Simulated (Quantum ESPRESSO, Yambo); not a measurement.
Related calculations, starting from KF (Carobbiite).

```xyz
2
Lattice="0.0000 2.6719 2.6719 2.6719 0.0000 2.6719 2.6719 2.6719 0.0000" Properties=species:S:1:pos:R:3 pbc="T T T"
K     0.0000    0.0000    0.0000
F     2.6719    2.6719    2.6719
```

The cell and positions come from the Crystallography Open Database and are kept as given unless a step says otherwise.

G0W0 on PBE (4×4×4 mesh, Godby-Needs plasmon pole) with the bands raised and the other setting held. Program: Yambo 5.3.0.

| run | 1000 / bands | G0W0 gap (eV) |
| --- | --- | --- |
| 458 bands, screening to 210.9 eV | 2.183 | 9.728 |
| 330 bands, screening to 210.9 eV | 3.03 | 9.701 |
| 217 bands, screening to 210.9 eV | 4.608 | 9.651 |
| 64 bands, screening to 210.9 eV | 15.62 | 9.472 |
| 34 bands, screening to 210.9 eV | 29.41 | 9.499 |

Q: Fit the values against 1000 / bands by a straight line and predict the withheld run, 121 bands, screening to 210.9 eV (1000 / bands = 8.264). How good is the prediction?

Least squares: the means are x = 10.97 and y = 9.610 eV; Σ(x − x̄)(y − ȳ) = -4.71 and Σ(x − x̄)² = 542.5, so the slope is -0.008682.

G0W0: 9.706 −0.00868 x eV, with an r.m.s. residual of 0.054 eV. It predicts 9.634 eV; the run gave 9.553 eV, a miss of −0.081 eV, 32 % of the range of the series. The form is too simple for this series: the cheapest rung is not yet where the law holds.

With all rows in place the slope between neighbours lies between -0.03199 and +0.00193, so the series is no line and its intercept is not to be trusted.

Bands and cutoff are coupled, so one setting never gives the basis limit.

Limits: not at the basis limit; coarse k mesh.

Wall times in the study that this comes from, which may hold more runs than are used here (PBE, KF, 2 atoms, cutoff 72 Ry), all on 8 MPI ranks of Arm Neoverse V1, shared host:

| program | run | k-mesh | bands | wall time |
| --- | --- | --- | --- | --- |
| Quantum ESPRESSO's pw.x | SCF | 6×6×6 | – | 2.4 s |
| Quantum ESPRESSO's pw.x | states at fixed density | 4×4×4 | 458 | 36 s |

Each time is that of one step. Some steps read the files of earlier runs, which need not all be listed here.

[Paths, hosts, dates, memory and timing lines, banners, echoed tables and standing remarks are left out of the program output.]

[Logs are printed without paths, hosts, clocks, repeated set-up lines and the standing remarks that a program may print on its own settings, such as how far it seeks lower states.]

[Runs of the session that timed out or met a known fault of the program may be left out.]

[Hosts, paths, dates, database ids (printed as entryN), source tags and the programs' standing remarks are cut or masked in the printed files.]

[This study's Quantum ESPRESSO runs used version 7.5.]
